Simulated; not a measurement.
# Charge state +2 of V_O (site 2) in LiLaO2 (P2_1/c), part 2 of 2

Wanted: the geometry of V_O (site 2) at charge +2 in LiLaO2 (P2_1/c), and the states that it brings. We take a cell of 64 host atoms with 1 O taken out.

Plane-wave PAW DFT, PBEsol; relaxation and single points of a defect supercell at fixed charge in a uniform background.

So far: Starting point; Geometry, PBEsol.

### Step 3. Single point

Level of this step: plane-wave PAW DFT, PBEsol; single point of a charged defect supercell on the structure relaxed with PBEsol.

The relaxed structure is kept and the sampling changed to a 2×2×2 shifted mesh. This run also reports how far each state near the gap is spread.

The sampling is now a 2×2×2 shifted mesh.

qp2.point/input.yaml

```yaml
crystal:
  checkpoint: "../qp2.relax.run"
  host: checkpoint
total_charge: 2
basis:
  ecutwfc: 420
  xc_grid: 2
hamiltonian:
  xc: pbesol
kpoints:
  mp_grid: { grid: [2, 2, 2], shift: [0.5, 0.5, 0.5] }
scf:
  occupations: { method: fermi_dirac, width: 0.01 }
  max_iter: 80
output:
  forces: true
  eigenvalues: true
  charged_corrections:
    epsilon: [4.5, 4.58, 4.51]
    static_epsilon: [[20.94, 0.0, 1.74], [0.0, 19.87, 0.0], [1.74, 0.0, 23.55]]
    defect_position: [0.387811, 0.302505, 0.175212]
  eigenstates: { localisation: true }
  populations: true
  band_densities: [{ bands: [v1, v1] }, { bands: [c1, c1] }]
  write_density: true
  write_potential: true
  volumetric_format: npy
checkpoint:
  read: "../qp2.relax.run"
  write: "../qp2.point.run"
  compress: false
  write_wavefunctions: false
  write_every: 100000
```

The run is started by

```bash
> dft run input.yaml --threads 4 --pin off --max-ram 7536MiB --backend cpu --events-out ev --progress --plain --runs-dir out
```

Numbers of over 12 decimals in the logs are rounded to 6 here.

Output:

```text
[...]
crystal.checkpoint: the structure is that of <dir>, a `relax` run, at its step 10: its result, under pbesol at a charge of 2 e; 63 atoms read, 0 with a starting moment; crystal.structure_sha256 for this input is
La: projections on atomic orbitals take those of the free atom [Kr 4d10] 4f0 5s2 5p6 5d1 6s2, of charge +0.00 (hamiltonian.pseudopotentials.projection_atoms); the dataset's partial waves leave at most 1.9e-5 of an orbital's norm unspanned inside its sphere
[...]
Crystal: 63 atoms, lattice volume = 819.245 Å³
Basis set: ecut = 420 eV, 16015 PW (Γ), exchange–correlation on 150×128×150 points (8 copies of the dense FFT grid, shifted against one another)
Bands: 267, of which v1, the nominal top of the filled ones, is band 204 counted from 1 (203 counted from 0)
Symmetry: 1 space group operations
[...]
k-points: 4 of 8 (time reversal used)
[...]
Stability of the state it starts from, as read at its close in the unpolarized treatment: not read negative (Ritz values of 1 − χ₀K, real part plus size of imaginary part, from 1.0 to 1.3, by its mixing steps under no symmetry)
[...]
iter 1 solved again at ethr=8.54e-8 eV; its pass at ethr=3.10e-3 eV (dr2=3.48e-4 eV) is discarded
[...]
SCF iter   6: F=-119334.609185 eV  HF=-119334.609185 eV  |F-HF|=4.70e-9  |Δ(HF+E_count)|=   3.68e-8  Δρ=8.50e-7  dr2=9.79e-9  ethr=2.45e-11  ⟨swp⟩=16.8  Hψ=7249  notcnv=0
SCF 1 converged in 6 iterations: F = -119334.609185 eV  dr2 = 9.79e-9
[...]
SCF converged after 6 iterations
Free energy (F): -119334.609185 eV
[...]
Internal energy: -119334.609185 eV  (E = F + TS)
E sigma→0 (E₀):  -119334.609185 eV
Fermi energy:    10.037444 eV
[...]
--- Forces (eV/Å), atoms counted from 1 ---
  atom   1  Li     0.00420560    -0.00195344     0.00122089
  atom   2  Li    -0.00014822     0.00459352    -0.00363543
  [... 11 atoms left out ...]
  atom  14  Li    -0.00551589     0.01081816    -0.00486125
  [... 3 atoms left out ...]
  atom  18  La    -0.00468733    -0.00022909    -0.00313144
  [... 2 atoms left out ...]
  atom  21  La     0.00082771    -0.00585383    -0.01258741
  [... 6 atoms left out ...]
  atom  28  La    -0.00373996     0.00205644     0.00360178
  atom  29  La     0.00438050    -0.00055578     0.00317505
  [... 3 atoms left out ...]
  atom  33  O      0.00137176    -0.00586696     0.00509980
  [... 2 atoms left out ...]
  atom  36  O      0.00448458    -0.00365987    -0.00087677
  [... 2 atoms left out ...]
  atom  39  O      0.00623918    -0.01704242     0.00112973
  [... 11 atoms left out ...]
  atom  51  O     -0.00590627     0.00477510    -0.00951344
  [... 12 atoms left out ...]
  max |Σ_I F_I| component: 1.84e-5 eV/Å
--- Charged-cell corrections in eV (Makov–Payne, q = +2.000 e, ε = [4.500, 4.580, 4.510] of the electrons, [[20.940, 0.000, 1.740], [0.000, 19.870, 0.000], [1.740, 0.000, 23.550]] with the ions) ---
[...]
F Makov-Payne    = n/a  (the rows are of the electrons' constant alone; dft place-levels tells what screens the charge)
[...]
--- Band table (eV) ---
[...]
[... further k-points left out ...]
--- Löwdin populations: 63 sites ---
  site symbol       q [e]
     0     Li      2.2494
     1     Li      2.2507
  [... 11 atoms left out ...]
    13     Li      2.2629
  [... 3 atoms left out ...]
    17     La     10.2401
  [... 2 atoms left out ...]
    20     La     10.2113
  [... 6 atoms left out ...]
    27     La     10.1963
    28     La     10.2206
  [... 3 atoms left out ...]
    32      O      6.6842
  [... 2 atoms left out ...]
    35      O      6.6483
  [... 2 atoms left out ...]
    38      O      6.6451
  [... 11 atoms left out ...]
    50      O      6.7181
  [... 12 atoms left out ...]
  spilling = 0.004344 (of n_electrons = 408.000000)
--- Band densities, each state counted as filled ---
  window                                       electrons  max residual (eV)  cut levels
  bands: [v1, v1]                               2.000000             1.5e-9           0
  bands: [c1, c1]                               2.000000             2.3e-4           0
```

Elapsed: 61 s, on 4 threads of Intel Xeon Platinum 8259CL at 2.50GHz (Skylake/Cascade Lake), shared host; peak memory 4.2 GiB.

The column dr2 measures how far the density is from self-consistency, as an energy; F and HF (Harris–Foulkes) agree once it is small.

Under PBEsol at a 2×2×2 shifted mesh the largest force component on this structure is 0.02 eV/Å.

States next to the filling edge at the first k-point, on the run's own zero (eigenstates.tsv). The participation number counts the atoms that a state is spread over, of 63; bands count from 0.

```tsv
spin	band	energy (eV)	occupation	participation	largest share on	share
both	198	8.263	2.00	26.1	O44	0.10
both	199	8.312	2.00	30.4	O57	0.07
both	200	8.331	2.00	29.2	O38	0.07
both	201	8.354	2.00	27.1	O50	0.08
both	202	8.446	2.00	30.0	O44	0.07
both	203	8.464	2.00	31.9	O38	0.06
both	204	11.550	0.00	12.2	La29	0.14
both	205	12.559	0.00	35.2	La21	0.07
both	206	12.621	0.00	32.3	La19	0.09
both	207	12.669	0.00	39.8	La29	0.06
both	208	12.702	0.00	36.4	La17	0.06
```

Under PBEsol at the first k-point of a 2×2×2 shifted mesh, the highest filled state is spread over 32 of 63 atoms, and the lowest empty one, 3.09 eV above it, is spread over 12 of 63 atoms.

Valence electrons by atom (Löwdin), nearest atoms first, with the excess over far atoms of the same element, which can also hold differences between inequivalent host sites (the log counts sites from 0):

```tsv
atom	distance from the centre (Å)	electrons	excess
Li1	2.39	2.249	-0.005
La18	2.62	10.240	0.052
La21	2.64	10.211	0.023
La29	2.67	10.221	0.032
Li14	2.69	2.263	0.009
O33	2.71	6.684	0.004
La28	2.74	10.196	0.008
O36	2.77	6.648	-0.032
```

Smooth density of the highest filled band in the ac plane at fractional y = 0.303, through the centre, with atoms of Li and La and O within 0.45 Å of it.

Values in units of 1e-2 Å⁻³, 13 rows by 16 columns, each cell a mean:
```
0.0 0.0 0.1 0.2 0.1 0.3 0.7 0.3 0.1 0.2 0.2 0.0 0.0 0.1 0.5 0.1
0.0 0.1 0.7 0.6 0.1 0.1 0.1 0.2 0.0 0.0 0.1 0.1 0.0 0.0 0.0 0.0
0.0 0.1 0.2 0.1 0.4 0.4 0.0 0.0 0.0 0.1 0.5 0.2 0.0 0.0 0.1 0.1
0.0 0.0 0.0 0.1 0.4 0.2 0.0 0.0 0.0 0.2 0.2 0.1 0.0 0.6 2.0 0.4
0.0 0.0 0.1 0.0 0.0 0.0 0.0 0.0 0.0 0.1 0.3 0.2 0.1 1.0 2.6 0.4
0.0 0.3 0.5 0.1 0.0 0.1 0.7 0.3 0.0 0.2 0.3 0.1 0.0 0.1 0.1 0.0
0.1 0.3 0.2 0.0 0.0 0.3 1.8 0.3 0.0 0.0 0.1 0.1 0.0 0.1 0.1 0.1
0.0 0.0 0.0 0.1 0.0 0.0 0.0 0.0 0.0 0.2 1.4 1.0 0.1 0.0 0.1 0.1
0.0 0.1 0.5 0.2 0.0 0.0 0.0 0.0 0.0 0.5 2.6 0.8 0.1 0.1 0.0 0.0
0.0 0.3 0.5 0.1 0.0 0.0 0.0 0.0 0.0 0.1 0.1 0.1 0.2 0.1 0.0 0.0
0.0 0.1 0.1 0.1 0.0 0.0 0.0 0.0 0.0 0.0 0.0 0.0 0.1 0.0 0.0 0.0
0.0 0.2 0.2 0.1 0.0 0.0 0.0 0.0 0.0 0.0 0.2 0.1 0.0 0.0 0.0 0.1
0.0 0.1 0.1 0.0 0.0 0.0 0.1 0.1 0.0 0.4 0.8 0.2 0.0 0.1 1.7 0.4
```
Columns run along a (11.0 Å), rows up along c (11.0 Å). Atoms in or near the plane, at fractional coordinates: Li at (0.31, 0.35), Li at (0.84, 0.85), La at (0.11, 0.06), La at (0.61, 0.56), La at (0.39, 0.92), La at (0.88, 0.43), O at (0.88, 0.67), O at (0.42, 0.53), O at (0.92, 0.03).

Smooth density of the lowest empty band in the ac plane at fractional y = 0.303, through the centre, with atoms of Li and La and O within 0.45 Å of it.

Ten steps, logarithmic in the rise over the least value, from '_' (0.00 Å⁻³) to '@' (0.10 Å⁻³), each cell a mean:
```
..::..__::__..::------==##%%##++..______________..::::..----__
....______________..==********++--::..__________......________
__________________..::--++####**==--..________________________
____________________..==******==--::..________________________
____________________..::====--::::..__________________________
________________________........______________________________
________________________________________________________..____
____________________________________________________......____
____________________________________________________..________
______________________......________........__________________
____________________..::--::::..______....____________________
______________________::--==--________________..______________
________________________....________________......____....__..
__________________________..::::::..________....____....__....
________________::--::::--======--..__::::__________....______
______________..--==--++********++::..==--..__________________
________________..==**####%%%%##**==..::::..__________________
______________..==**##%%@@@@@@%%##**--..______________________
__..______..__--**%%%%@@@@@@@@@@%%**==::..____________________
......__--++::++##@@@@@@@@@@@@%%##**==::..____________________
..------++**--##%%@@@@@@@@@@@@%%**++--..______________________
..--==**####++##%%@@@@@@@@@@%%**==::..____________________::::
..--++**%%##--**##%%%%@@%%##++--..________________....::++##++
..==++==++==::++**######**++##**--..____________..::--==**##==
```
Columns run along a (11.0 Å), rows up along c (11.0 Å). Atoms in or near the plane, at fractional coordinates: Li at (0.31, 0.35), Li at (0.84, 0.85), La at (0.11, 0.06), La at (0.61, 0.56), La at (0.39, 0.92), La at (0.88, 0.43), O at (0.88, 0.67), O at (0.42, 0.53), O at (0.92, 0.03).

Valence density in the ac plane at fractional y = 0.303, through the centre, with atoms of Li and La and O within 0.45 Å of it. It is the smooth field of the valence electrons, not physical close to the nuclei.

Ten steps, logarithmic in the rise over the least value, from '0' (0.0 e/Å³) to '9' (6.5 e/Å³), each cell a mean:
```
2333332222467766423333212357763
1112344323567765322221111234321
0123555323566653111111111453110
1124554223444321001222215884100
1223332222332110012333225762221
2222211123221100012333212234443
2111111122211000112333222358874
2100011111100111113455433589974
1001111111112232235666644688752
1112222211235654356777643455432
3223333222368985456766422234554
4223333223589974356654211246666
4222222113577642233332212467776
2111111112344311112344323567765
1001111137851100123565323456542
0012232269950000124665322333321
0123443256410000124443222322110
0123332211000000122221123321100
1123333210000000011111122211000
1124555320000000000001111110011
2356666420000000000111111111222
4567676420000111111233221124565
4567765310013443223444322247987
4566643111246665333454322369986
```
Columns run along a (11.0 Å), rows up along c (11.0 Å). Atoms in or near the plane, at fractional coordinates: Li at (0.31, 0.35), Li at (0.84, 0.85), La at (0.11, 0.06), La at (0.61, 0.56), La at (0.39, 0.92), La at (0.88, 0.43), O at (0.88, 0.67), O at (0.42, 0.53), O at (0.92, 0.03).

From the caveats of place-levels on the PBEsol run of this state at a 2×2×2 shifted mesh, each cut to its opening words:

- charge +2: it parts from the run at its places by a charge that spreads by about 1.7 Å along one vector (1.4 Å or more is wide), by its potential at epsilon [4.5, 4.58, [...]
- charge +2: its alignment with the host at atomic sites is doubtful: the mean over the far sites moves by -0.0644 eV from their farther parts to their nearer, more than [...]

### Step 4. Outcome

```json
{
  "charge": "+2",
  "total moment": "none, the run has no spin polarisation",
  "energy gained in the first finished relaxation of this state as set up": "2.62 eV, from the randomly displaced start",
  "largest displacement from the ideal sites": "0.59 Å",
  "atoms nearest to the centre": "Li 2.39, La 2.62, La 2.64, La 2.67, Li 2.69, O 2.71, La 2.74, O 2.77 Å",
  "highest filled state at the first k-point": "spread over 32 of 63 atoms",
  "lowest empty state at the first k-point": "3.09 eV above it, spread over 12 of 63 atoms"
}
```

At charge +2 the cell relaxes by 2.62 eV from its start (a figure that depends in part on that start) in its first finished relaxation; after the last one (PBEsol) atoms stand up to 0.59 Å from the ideal sites; at the first k-point the highest filled state is spread over 32 of 63 atoms and the lowest empty one lies 3.09 eV above it. place-levels (PBEsol) holds charge +2 at 0 μB, and puts (+2/+1) at 2.18 eV above the valence top, with a gap of 3.74 eV. The energy fell by 2.624 eV from the randomly displaced start; against the sites as typed, Li14 ends farthest off, by 0.59 Å, once the mean shift is taken out. Against a neutral run at the same places, place-levels reads the difference in charge as wide (1.65 Å where it is widest against the cell, wide from 1.45 Å); the carrier so read can be that of either run. Keep in mind: PBEsol makes the gap too small and tends to spread out bound carriers; spin–orbit coupling, which can matter with heavy atoms, is left out.

[Logs are printed without paths, hosts, clocks, repeated set-up lines and the standing remarks that a program may print on its own settings, such as how far it seeks lower states.]

[Hosts, paths, dates, database ids (printed as entryN), source tags and the programs' standing remarks are cut or masked in the printed files.]

[A defect's name tells the site on which it was built; relaxed atoms can leave that site.]

[For some hosts the program warned that the k-mesh of the response run may be too coarse for force constants and the static dielectric constant; such warnings are not shown here.]
